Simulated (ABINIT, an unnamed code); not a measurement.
# RbBr (Pm-3m): G0W0 with ABINIT, start to end, part 3 of 3

How does a plane-wave GW calculation on RbBr (Pm-3m) run from the first input to the gap?

ABINIT 10.8.3.22 (patched build); LDA and many-body steps on it, plane waves. Known limits of the many-body steps: not at the basis limit; no spin-orbit coupling; coarse k mesh.

So far. Step 4 (Empty states on the mesh, 4×4×4 mesh, 134 bands): On this mesh the gap is 3.673 eV. Step 5 (Screening, 4×4×4 mesh, 122 bands, screening to 176.9 eV): Local fields lower ε∞ by 16 %. On a Γ-centred mesh this coarse the value itself is usually too large, while a short band sum pulls it down.

## Step 6: Self-energy, 4×4×4 mesh, 122 bands, screening to 176.9 eV

The self-energy is evaluated for the states that the input lists, and the levels follow from it, in one-shot runs by the linearised quasiparticle equation.

This step: G0W0 on LDA, plane waves, norm-conserving pseudopotentials.

run.abi reads:

```
acell 3*1.0 Angstrom
rprim 
  4.126077300000 0.000000000000 0.000000000000
  0.000000000000 4.126077300000 0.000000000000
  0.000000000000 0.000000000000 4.126077300000
ntypat 2
znucl 37 35
natom 2
typat 1 2
xred 
  0.000000000000 0.000000000000 0.000000000000
  0.500000000000 0.500000000000 0.500000000000
pp_dirpath "pseudos"
pseudos "Rb.upf, Br.upf"
ecut 18
ngkpt 4 4 4
nshiftk 1
shiftk 0 0 0
kptopt 1
chksymbreak 0
istwfk *1
occopt 1
irdwfk 1
optdriver 4
nband 122
gwcalctyp 0
ecutsigx 18
symsigma 1
nkptgw 2
kptgw 
  0.5000000000 0.5000000000 0.0000000000
  0.0000000000 0.0000000000 0.0000000000
bdgw 
  6 10
  6 11
ecuteps 6.5
irdscr 1
ppmodel 1
indata_prefix "in"
outdata_prefix "out"
tmpdata_prefix "tmp"
```

Command:

```console
$ abinit run.abi > log
```

Numbers of over 12 decimals in the logs are rounded to 6 here.

The program printed:

```text
.Version 10.8.3.22 of ABINIT. v10.8.2 released Aug 2026.

 Symmetries : space group Pm -3 m (#221); Bravais cP (primitive cubic)
[... echo of the input left out ...]
== DATASET  1 ==================================================================
-   mpi_nproc: 1, omp_nthreads: -1 (-1 if OMP is not activated)

--- !DatasetInfo
iteration_state: {dtset: 1, }
dimensions: {natom: 2, nkpt: 10, mband: 122, nsppol: 1, nspinor: 1, nspden: 1, mpw: 1750, }
cutoff_energies: {ecut:  18.0, pawecutdg:  -1.0, }
electrons: {nelect:   1.60000000E+01, charge:   0.00000000E+00, occopt:   1.00000000E+00, tsmear:   1.00000000E-02, }

 SIGMA: Calculation of the GW corrections

 Based on a program developped by R.W. Godby, V. Olevano, G. Onida, and L. Reining.
 Incorporated in ABINIT by V. Olevano, G.-M. Rignanese, and M. Torrent.
.Using double precision arithmetic ; gwpc =  8

[... cell and pseudopotentials left out ...]
--------------------------------------------------------------------------------

 ==== K-mesh for the wavefunctions ====
 Number of points in the irreducible wedge :    10
[... list of points left out ...]
 Together with 48 symmetry operations and time-reversal symmetry
 yields    64 points in the full Brillouin Zone.

 ==== Q-mesh for screening function ====
 Number of points in the irreducible wedge :    10
[... list of points left out ...]
 Together with 48 symmetry operations and time-reversal symmetry
 yields    64 points in the full Brillouin Zone.

 vcoul_init : cutoff-mode = AUXILIARY_FUNCTION
 q-points for optical limit:   1
     1)      0.000010    0.000020    0.000030
 setmesh: FFT mesh size selected  =    30x   30x   30
          total number of points  =        27000

 Number of electrons calculated from density =   16.0000; Expected =   16.0000
 average of density, n =  0.033753
 r_s =    1.9196
 omega_plasma =   17.7219 [eV]

 === KS Band Gaps ===
  >>>> For spin  1
   Minimum direct gap =   3.8318 [eV], located at k-point      :   0.0000  0.0000  0.0000
   Fundamental gap    =   3.6730 [eV], Top of valence bands at :   0.5000  0.5000  0.0000
                                       Bottom of conduction at :   0.0000  0.0000  0.0000
 SIGMA fundamental parameters:
 PLASMON POLE MODEL  1
 number of plane-waves for SigmaX                 1743
 number of plane-waves for SigmaC and W            389
 number of plane-waves for wavefunctions          1743
 number of bands                                   122
 number of independent spin polarizations            1
 number of spinorial components                      1
 number of k-points in IBZ                          10
 number of q-points in IBZ                          10
 number of symmetry operations                      48
 number of k-points in BZ                           64
 number of q-points in BZ                           64
 number of frequencies for dSigma/dE                 9
 frequency step for dSigma/dE [eV]                0.25
 number of omega for Sigma on real axis              0
 max omega for Sigma on real axis  [eV]           0.00
 zcut for avoiding poles [eV]                     0.10

 EPSILON^-1 parameters (SCR file):
 dimension of the eps^-1 matrix on file            389
 dimension of the eps^-1 matrix used               389
 number of plane-waves for wavefunctions          1743
 number of bands                                   122
 number of q-points in IBZ                          10
 number of frequencies                               2
 number of real frequencies                          1
 number of imag frequencies                          1

 matrix elements of self-energy operator (all in [eV])

 Perturbative Calculation

--- !SelfEnergy_ee
iteration_state: {dtset: 1, }
kpoint     : [   0.500,    0.500,    0.000, ]
spin       : 1
KS_gap     :    4.993
QP_gap     :    7.708
Delta_QP_KS:    2.715
data: !SigmaeeData |
     Band     E0 <VxcDFT>   SigX SigC(E0)      Z dSigC/dE  Sig(E)    E-E0       E
        6  -1.140 -12.018 -16.113   2.030   0.800  -0.249 -13.671  -1.653  -2.793
        7  -1.140 -12.018 -16.113   2.030   0.800  -0.249 -13.671  -1.653  -2.793
        8  -0.062 -12.756 -16.559   1.864   0.804  -0.244 -14.314  -1.558  -1.620
        9   4.931  -7.756  -3.282  -3.121   0.855  -0.170  -6.599   1.157   6.088
       10   5.895  -8.394  -3.752  -3.148   0.852  -0.173  -7.121   1.273   7.168

--- !SelfEnergy_ee
iteration_state: {dtset: 1, }
kpoint     : [   0.000,    0.000,    0.000, ]
spin       : 1
KS_gap     :    3.832
QP_gap     :    6.452
Delta_QP_KS:    2.621
data: !SigmaeeData |
     Band     E0 <VxcDFT>   SigX SigC(E0)      Z dSigC/dE  Sig(E)    E-E0       E
        6  -0.221 -12.661 -16.491   1.878   0.804  -0.244 -14.229  -1.568  -1.789
        7  -0.221 -12.661 -16.491   1.878   0.804  -0.244 -14.229  -1.568  -1.789
        8  -0.221 -12.661 -16.491   1.878   0.804  -0.244 -14.229  -1.568  -1.789
        9   3.611  -7.954  -3.630  -3.092   0.854  -0.171  -6.902   1.053   4.664
       10   5.256  -7.801  -3.306  -3.084   0.855  -0.170  -6.596   1.205   6.461
       11   5.256  -7.801  -3.306  -3.084   0.855  -0.170  -6.596   1.205   6.461

== END DATASET(S) ==============================================================
================================================================================

 -outvars: echo values of variables after computation  --------
           etotal      0.0000000000E+00
            nband         122
             nkpt          10
          spgroup         221
 [... the other variables as echoed above ...]

 Calculation completed.
```

Numbers from this step:

```yaml
g0w0_gap_on_the_points_computed: 6.284 eV
starting_gap_on_the_mesh: 3.673 eV
k_of_the_valence_top: 0.5, 0.5, 0
k_of_the_conduction_bottom: 0, 0, 0
z_at_the_valence_top: 0.804
z_at_the_conduction_bottom: 0.854
least_direct_g0w0_gap_on_the_computed_points: 6.453 eV
```

The gap on the mesh goes from 3.67 eV to 6.28 eV, a correction of +2.61 eV.

Limits: finite bands, cutoff and mesh; no spin-orbit coupling; coarse k mesh. v1 is the top filled band, c1 the lowest empty one. Levels before and after the correction, in eV, zero at the valence-band top of each column:

|  | conduction bottom | valence top |
| --- | --- | --- |
| Kohn-Sham | 3.67 | 0.00 |
| G0W0 | 6.28 | 0.00 |

```csv
,level,energy (eV)
Kohn-Sham,(0.5 0.5 0) v3-v2,-1.078
Kohn-Sham,(0.5 0.5 0) v1,0.000
Kohn-Sham,(0.5 0.5 0) c1,4.993
Kohn-Sham,(0.5 0.5 0) c2,5.957
Kohn-Sham,Γ v3-v1,-0.159
Kohn-Sham,Γ c1,3.673
Kohn-Sham,Γ c2-c3,5.318
G0W0,(0.5 0.5 0) v3-v2,-1.173
G0W0,(0.5 0.5 0) v1,0.000
G0W0,(0.5 0.5 0) c1,7.708
G0W0,(0.5 0.5 0) c2,8.788
G0W0,Γ v3-v1,-0.169
G0W0,Γ c1,6.284
G0W0,Γ c2-c3,8.081
```

## Step 8: Summary of results

| Item | Value |
| --- | --- |
| LDA gap | 3.67 eV, indirect |
| G0W0 gap on the mesh | 6.28 eV |
| GW settings | 4×4×4 mesh, 122 bands, screening to 176.9 eV, Godby-Needs plasmon pole |
| known limits | not at the basis limit; no spin-orbit coupling; coarse k mesh |

G0W0 moves the gap on the mesh from 3.67 eV to 6.28 eV (+2.61 eV), with Z of 0.80 and 0.85 at the edges. Local fields lower the RPA ε∞ on this mesh from 3.39 to 2.85; a Γ-centred mesh this coarse tends to raise both, most where the direct gap is narrow, while a short band sum lowers them. Only 2 of the mesh's irreducible points were corrected, so a valley elsewhere could overtake. Bands and cutoff are finite, so the gap is not at the basis limit. The miss can reach some tenths of an eV and take either sign; the mesh is an error of its own. In the G0W0 run levels were corrected at 2 k points alone, so a gap called «on the mesh» is the least over those, and an edge elsewhere would be missed. The 4×4×4 mesh is coarse for this cell, which bears on the long-range parts of exchange and screening. The many-body steps are scalar-relativistic: spin-orbit coupling is not in them.

[Paths, hosts, dates, memory and timing lines, banners, echoed tables and standing remarks are left out of the program output.]

[Logs are printed without paths, hosts, clocks, repeated set-up lines and the standing remarks that a program may print on its own settings, such as how far it seeks lower states.]

[Runs of the session that timed out or met a known fault of the program may be left out.]

[Hosts, paths, dates, database ids (printed as entryN), source tags and the programs' standing remarks are cut or masked in the printed files.]

[G0W0 gaps are taken among the corrected bands and points alone; a level outside them can change the order at an edge.]

[Where the unnamed code stands beside ABINIT at settings called matched, ABINIT's density can come from a denser mesh and the files from another edition; pairs whose starting gaps differed by over 0.03 eV were left out, so agreement reads better than it is.]
